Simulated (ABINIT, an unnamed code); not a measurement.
# How the form of the self-energy moves the gap of MgF2 (Sellaite)

How much does the gap of MgF2 (Sellaite) depend on the approximation to the self-energy?

Program: ABINIT 10.8.3. Level of theory: PBE and many-body steps on it, plane waves. Results are calculated unless marked as measured.

This is a report of a sequence of runs, with most program output left out.

### Step 1. The structure

It takes space group P4_2/mnm (No. 136, tetragonal). The conventional cell has a = 4.625 Å, b = 4.625 Å, c = 3.052 Å, α = 90.00°, β = 90.00°, γ = 90.00°. Mg has 6 F at 1.98 to 2.00 Å nearest. Nearest to F lie 3 Mg at 1.98 to 2.00 Å. Farther neighbours and most contacts between anions are not listed.

Structure file:

```cif
data_structure
_symmetry_space_group_name_H-M 'P 1'
_symmetry_Int_Tables_number 1
_cell_length_a 4.6250
_cell_length_b 4.6250
_cell_length_c 3.0520
_cell_angle_alpha 90.000
_cell_angle_beta 90.000
_cell_angle_gamma 90.000
_cell_volume 65.28
loop_
_atom_site_label
_atom_site_type_symbol
_atom_site_fract_x
_atom_site_fract_y
_atom_site_fract_z
_atom_site_occupancy
Mg1 Mg 0.00000 0.00000 0.00000 1
Mg2 Mg 0.50000 0.50000 0.50000 1
F3 F 0.30300 0.30300 0.00000 1
F4 F 0.19700 0.80300 0.50000 1
F5 F 0.69700 0.69700 0.00000 1
F6 F 0.80300 0.19700 0.50000 1
```

The cell and positions come from the Crystallography Open Database and are kept as given unless a step says otherwise.

### Step 2. Empty states on the mesh, 4×4×4 mesh, 226 bands

This step: ABINIT 10.8.3; DFT, PBE, plane waves, norm-conserving pseudopotentials.

The sums over transitions need many empty states on a uniform mesh; this step solves for them.

Contents of run.abi:

```
acell 3*1.0 Angstrom
rprim 
  4.625000000000 0.000000000000 0.000000000000
  0.000000000000 4.625000000000 0.000000000000
  0.000000000000 0.000000000000 3.052000000000
ntypat 2
znucl 12 9
natom 6
typat 1 1 2 2 2 2
xred 
  0.000000000000 0.000000000000 0.000000000000
  0.500000000000 0.500000000000 0.500000000000
  0.303000000000 0.303000000000 0.000000000000
  0.197000000000 0.803000000000 0.500000000000
  0.697000000000 0.697000000000 0.000000000000
  0.803000000000 0.197000000000 0.500000000000
pp_dirpath "pseudos"
pseudos "Mg.upf, F.upf"
ecut 38
ngkpt 4 4 4
nshiftk 1
shiftk 0 0 0
kptopt 1
chksymbreak 0
irdden 1
istwfk *1
nband 226
prtvol 0
optdriver 6
gwr_task "HDIAGO"
paral_kgb 0
occopt 1
indata_prefix "in"
outdata_prefix "out"
tmpdata_prefix "tmp"
```

Started as:

```bash
$ OMP_NUM_THREADS=1 mpirun -n 4 abinit run.abi > log
```

The job ended after 6.3 min (4 MPI ranks of Arm Neoverse V1, shared host; peak memory 5.5 GiB).

Numbers from this step:

| Property | Result |
| --- | --- |
| gap | 7.151 eV |
| k of the valence top | 0, 0, 0 |
| k of the conduction bottom | 0, 0, 0 |
| least direct gap | 7.151 eV |
| k points computed | 18 |
| lowest point of the top converged band, above the valence top | 113.2804 eV |

On this mesh the gap is 7.151 eV.

The density comes from a self-consistent run that is not shown.

### Step 3. Screening, 4×4×4 mesh, 103 bands, screening to 141.5 eV

The RPA dielectric matrix is built and inverted for each q.

This step: RPA screening on PBE, plane waves, norm-conserving pseudopotentials.

run.abi: that of step 2 with these lines changed.

```diff
@@ -24,10 +24,11 @@
 chksymbreak 0
-irdden 1
 istwfk *1
-nband 226
-prtvol 0
-optdriver 6
-gwr_task "HDIAGO"
-paral_kgb 0
 occopt 1
+irdwfk 1
+optdriver 3
+nband 103
+ecuteps 5.2
+inclvkb 2
+awtr 1
+symchi 1
 indata_prefix "in"
```

It took 3.3 min on 4 MPI ranks; peak memory 2.1 GiB; 13 min of CPU time.

This step gave:

- ε∞ with local fields, on this mesh, along the program's q direction: 1.941
- the same without local fields: 2.035
- plasma frequency: 31.84 eV
- plane waves in the screening matrix: 257

Local fields lower ε∞ by 5 %. On a Γ-centred mesh this coarse the value itself is usually too large, while a short band sum pulls it down.

### Step 4. G0W0, Godby-Needs plasmon pole

The self-energy is evaluated for the states that the input lists, and the levels follow from it, in one-shot runs by the linearised quasiparticle equation.

This step: G0W0 on PBE, plane waves, norm-conserving pseudopotentials.

run.abi: that of step 3 with these lines changed.

```diff
@@ -27,8 +27,15 @@
 irdwfk 1
-optdriver 3
+optdriver 4
 nband 103
+gwcalctyp 0
+ecutsigx 38
+symsigma 1
+nkptgw 1
+kptgw 
+  0.0000000000 0.0000000000 0.0000000000
+bdgw 
+  22 27
 ecuteps 5.2
-inclvkb 2
-awtr 1
-symchi 1
+irdscr 1
+ppmodel 1
 indata_prefix "in"
```

Elapsed: 13 s, on 4 MPI ranks; peak memory 1.6 GiB.

This step gave:

- G0W0 gap on the points computed: 11.13 eV
- starting gap on the mesh: 7.151 eV
- k of the valence top: 0, 0, 0
- k of the conduction bottom: 0, 0, 0
- Z at the valence top: 0.835
- Z at the conduction bottom: 0.901
- least direct G0W0 gap on the computed points: 11.13 eV

The gap on the mesh goes from 7.15 eV to 11.13 eV, a correction of +3.98 eV.

### Step 5. G0W0, von der Linden-Horsch plasmon pole

run.abi: that of step 4 with these lines changed.

```diff
@@ -39,3 +39,3 @@
 irdscr 1
-ppmodel 1
+ppmodel 3
 indata_prefix "in"
```

It took 7.9 s on 4 MPI ranks; peak memory 1.2 GiB; 31 s of CPU time.

Numbers from this step:

```
G0W0 gap on the points computed              : 11.31 eV
starting gap on the mesh                     : 7.151 eV
k of the valence top                         : 0, 0, 0
k of the conduction bottom                   : 0, 0, 0
Z at the valence top                         : 0.904
Z at the conduction bottom                   : 0.94
least direct G0W0 gap on the computed points : 11.31 eV
```

Against G0W0 in ABINIT (4×4×4 mesh, 103 bands, screening to 141.5 eV, Godby-Needs plasmon pole), the gap moves by +0.177 eV.

### Step 6. G0W0, Hybertsen-Louie plasmon pole

run.abi: that of step 5 with these lines changed.

```diff
@@ -39,3 +39,3 @@
 irdscr 1
-ppmodel 3
+ppmodel 2
 indata_prefix "in"
```

The job ended after 12 s (4 MPI ranks; peak memory 1.6 GiB; 49 s of CPU time).

This step gave:

- G0W0 gap on the points computed: 11.62 eV
- starting gap on the mesh: 7.151 eV
- k of the valence top: 0, 0, 0
- k of the conduction bottom: 0, 0, 0
- least direct G0W0 gap on the computed points: 11.62 eV

Against G0W0 in ABINIT (4×4×4 mesh, 103 bands, screening to 141.5 eV, Godby-Needs plasmon pole), the gap moves by +0.481 eV.

### Step 7. One-shot Hartree-Fock

This step: one-shot Hartree-Fock on PBE, plane waves, norm-conserving pseudopotentials.

run.abi: that of step 6 with these lines changed.

```diff
@@ -28,4 +28,4 @@
 optdriver 4
-nband 103
-gwcalctyp 0
+nband 28
+gwcalctyp 5
 ecutsigx 38
@@ -37,5 +37,4 @@
   22 27
-ecuteps 5.2
-irdscr 1
-ppmodel 2
+ixc_sigma 40
+fftgw 31
 indata_prefix "in"
```

Run time: 3.1 s. Hardware: 4 MPI ranks; peak memory 0.44 GiB.

This step gave:

```yaml
quasiparticle_gap_on_the_points_computed: 19.42 eV
starting_gap_on_the_mesh: 7.151 eV
k_of_the_valence_top: 0, 0, 0
k_of_the_conduction_bottom: 0, 0, 0
least_direct_quasiparticle_gap_on_the_computed_points: 19.42 eV
```

Against G0W0 in ABINIT (4×4×4 mesh, 103 bands, screening to 141.5 eV, Godby-Needs plasmon pole), the gap moves by +8.283 eV.

### Step 8. Screening, 4×4×4 mesh, 103 bands, screening to 141.5 eV

This step: RPA screening on PBE, plane waves, norm-conserving pseudopotentials.

run.abi: that of step 7 with these lines changed.

```diff
@@ -27,14 +27,14 @@
 irdwfk 1
-optdriver 4
-nband 28
-gwcalctyp 5
-ecutsigx 38
-symsigma 1
-nkptgw 1
-kptgw 
-  0.0000000000 0.0000000000 0.0000000000
-bdgw 
-  22 27
-ixc_sigma 40
-fftgw 31
+optdriver 3
+nband 103
+ecuteps 5.2
+inclvkb 2
+awtr 1
+symchi 1
+gwcalctyp 2
+nfreqre 16
+freqremax 40 eV
+nfreqim 8
+spmeth 1
+nomegasf 120
 indata_prefix "in"
```

Wall time 5.2 min (4 MPI ranks); peak memory 2.6 GiB.

This step gave:

| Property | Result |
| --- | --- |
| ε∞ with local fields, on this mesh, along the program's q direction | 1.943 |
| the same without local fields | 2.037 |
| plasma frequency | 31.84 eV |
| plane waves in the screening matrix | 257 |

### Step 9. G0W0, contour deformation

This step: G0W0 on PBE, plane waves, norm-conserving pseudopotentials.

run.abi: that of step 8 with these lines changed.

```diff
@@ -27,14 +27,14 @@
 irdwfk 1
-optdriver 3
+optdriver 4
 nband 103
+gwcalctyp 2
+ecutsigx 38
+symsigma 1
+nkptgw 1
+kptgw 
+  0.0000000000 0.0000000000 0.0000000000
+bdgw 
+  22 27
 ecuteps 5.2
-inclvkb 2
-awtr 1
-symchi 1
-gwcalctyp 2
-nfreqre 16
-freqremax 40 eV
-nfreqim 8
-spmeth 1
-nomegasf 120
+irdscr 1
 indata_prefix "in"
```

It took 8.8 s on 4 MPI ranks; peak memory 1.8 GiB; 35 s of CPU time.

This step gave:

| Quantity | Value |
| --- | --- |
| G0W0 gap on the points computed | 11.11 eV |
| starting gap on the mesh | 7.151 eV |
| k of the valence top | 0, 0, 0 |
| k of the conduction bottom | 0, 0, 0 |
| least direct G0W0 gap on the computed points | 11.11 eV |

Against G0W0 in ABINIT (4×4×4 mesh, 103 bands, screening to 141.5 eV, Godby-Needs plasmon pole), the gap moves by −0.029 eV.

### Step 10. Side by side

Times are wall times on 4 MPI ranks of Arm Neoverse V1, shared host, good to a factor of about two. A run's time includes the screening step that it read.

```
                                     run   mesh  bands  screening cutoff (eV)  DFT gap (eV)  gap on the mesh (eV)  direct (eV)  ε∞ used     time
          G0W0, Godby-Needs plasmon pole  4×4×4    103                  141.5         7.151                11.135       11.135     1.94  3.5 min
G0W0, von der Linden-Horsch plasmon pole  4×4×4    103                  141.5         7.151                11.312       11.312     1.94  3.4 min
      G0W0, Hybertsen-Louie plasmon pole  4×4×4    103                  141.5         7.151                11.616       11.616     1.94  3.5 min
                   one-shot Hartree-Fock  4×4×4      -                      -         7.151                19.418       19.418        -    3.1 s
               G0W0, contour deformation  4×4×4    103                  141.5         7.151                11.106       11.106     1.94  5.4 min
```

### Step 11. What came out

| Quantity | Value |
| --- | --- |
| G0W0, Godby-Needs plasmon pole | 11.135 eV |
| G0W0, von der Linden-Horsch plasmon pole | 11.312 eV |
| G0W0, Hybertsen-Louie plasmon pole | 11.616 eV |
| one-shot Hartree-Fock | 19.418 eV |
| G0W0, contour deformation | 11.106 eV |
| known limits | not at the basis limit; coarse k mesh |

**Reading.** G0W0, von der Linden-Horsch plasmon pole: +0.177 eV against G0W0, Godby-Needs plasmon pole. G0W0, Hybertsen-Louie plasmon pole: +0.481 eV against G0W0, Godby-Needs plasmon pole. One-shot Hartree-Fock: +8.283 eV against G0W0, Godby-Needs plasmon pole. G0W0, contour deformation: −0.029 eV against G0W0, Godby-Needs plasmon pole. Bare exchange alone opens the gap to 19.42 eV; against G0W0, correlation takes back 8.28 eV. Bands and cutoff are finite, so the gap is not at the basis limit. The miss can reach some tenths of an eV and take either sign; the mesh is an error of its own. In the G0W0 runs levels were corrected at 1 k point alone, so a gap called «on the mesh» is the least over those, and an edge elsewhere would be missed. The 4×4×4 mesh is coarse for this cell, which bears on the long-range parts of exchange and screening.

[Paths, hosts, dates, memory and timing lines, banners, echoed tables and standing remarks are left out of the program output.]

[Logs are printed without paths, hosts, clocks, repeated set-up lines and the standing remarks that a program may print on its own settings, such as how far it seeks lower states.]

[Runs of the session that timed out or met a known fault of the program may be left out.]

[Hosts, paths, dates, database ids (printed as entryN), source tags and the programs' standing remarks are cut or masked in the printed files.]

[G0W0 gaps are taken among the corrected bands and points alone; a level outside them can change the order at an edge.]

[Where the unnamed code stands beside ABINIT at settings called matched, ABINIT's density can come from a denser mesh and the files from another edition; pairs whose starting gaps differed by over 0.03 eV were left out, so agreement reads better than it is.]
